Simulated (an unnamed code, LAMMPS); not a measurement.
**What do other settings change for water on LiCl(100) at 360 K (184 atoms)?**

The cell holds 184 atoms: 32 Li, 32 Cl, 40 O and 80 H. Its edges and angles: a = 10.280 Å, b = 10.280 Å, c = 21.667 Å, α = 90.0°, β = 90.0°, γ = 90.0°. It derives from LiCl (LiCl(100), 4 layers, 2 x 2 surface cells, a = 5.14 A). 40 H2O placed at random, at 0.997 g/cm³, on a fixed slab of LiCl(100), 4 layers, 2 x 2 surface cells, a = 5.14 Å, filling the gap to the slab's periodic image; overlaps pushed apart, then 10 ps at 400 K with Joung-Cheatham ions (J. Phys. Chem. B 112, 9020 (2008)); SPC/E water (Berendsen, Grigera and Straatsma, J. Phys. Chem. 91, 6269 (1987)). Snapshot after 20 ps at 360 K and fixed volume. Regions: solid, 64 atoms (32 Li and 32 Cl); liquid, 120 atoms (40 O and 80 H).

Geometry: as built.

Reference run: Kohn-Sham DFT, PBE+D3(BJ), PAW (set soft_2), plane waves (unnamed code), cutoff 750 eV, Γ point, fixed occupations.

* r.m.s. force component: 0.4639 eV/Å
* gap (highest filled to lowest empty level): 4.081 eV
* SCF cycles: 9
* time: 23 s on 8 threads of AMD EPYC 7R43, shared host

Q: Estimate how much each variant changes the results, and its time and memory.
- support functions medium
- support functions low
- support functions high
- support functions medium, radius 3.38 Å
- support functions medium, radius 3.66 Å
- support functions medium, radius 3.9 Å
- support functions medium, radius 4.18 Å
- support functions medium, radius 4.7 Å
- support functions medium, radius 5.23 Å

Differences are against the run with plane waves at 750 eV (Kohn-Sham DFT, PBE+D3(BJ), PAW (set soft_2), plane waves), whose r.m.s. force component is 0.464 eV/Å. Energies are set beside the reference only for runs with its functional, potentials and electron count. Times are for 8 threads of AMD EPYC 7R43, shared host.

```tsv
run	Δ force, r.m.s. (meV/Å)	share of r.m.s. force (%)	Δ energy (meV/atom)	Δ gap (eV)	cycles	time	host memory (GiB)
reference	-	-	-	-	9	23 s	6.8
support functions medium	1.63	0.352	-0.493	-5.0e-4	27	2.2 min	5.3
support functions low	1.54	0.332	-0.490	2.0e-4	23	1.9 min	5.3
support functions high	1.54	0.333	-0.556	-4.0e-4	31	9.4 min	14
support functions medium, radius 3.38 Å	1.62	0.349	-0.493	-6.0e-4	29	1.9 min	5.1
support functions medium, radius 3.66 Å	1.59	0.342	-0.493	-8.0e-4	27	2.3 min	5.5
support functions medium, radius 3.9 Å	1.53	0.330	-0.493	-3.0e-4	26	2.5 min	5.9
support functions medium, radius 4.18 Å	1.54	0.333	-0.493	-0.0018	28	3.6 min	6.6
support functions medium, radius 4.7 Å	1.52	0.329	-0.493	-0.0011	27	4.6 min	8.1
support functions medium, radius 5.23 Å	1.52	0.327	-0.493	-1.0e-4	26	7 min	10
```

Among numerical settings the force difference runs from 1.5 meV/Å (support functions medium, radius 5.23 Å) to 1.6 meV/Å (support functions medium). At 184 atoms the fastest of the runs at a preset level, support functions low, takes 4.8 times the time of plane waves, in 23 SCF cycles against 9. Differences between support functions and plane waves include what basis error the plane-wave run still has. As the radius goes from 3.38 to 5.23 Å, the force difference goes from 1.6 to 1.5 meV/Å, and the time from 1.9 min to 7 min. 

[Logs are printed without paths, hosts, clocks, repeated set-up lines and the standing remarks that a program may print on its own settings, such as how far it seeks lower states.]

[Hosts, paths, dates, database ids (printed as entryN), source tags and the programs' standing remarks are cut or masked in the printed files.]
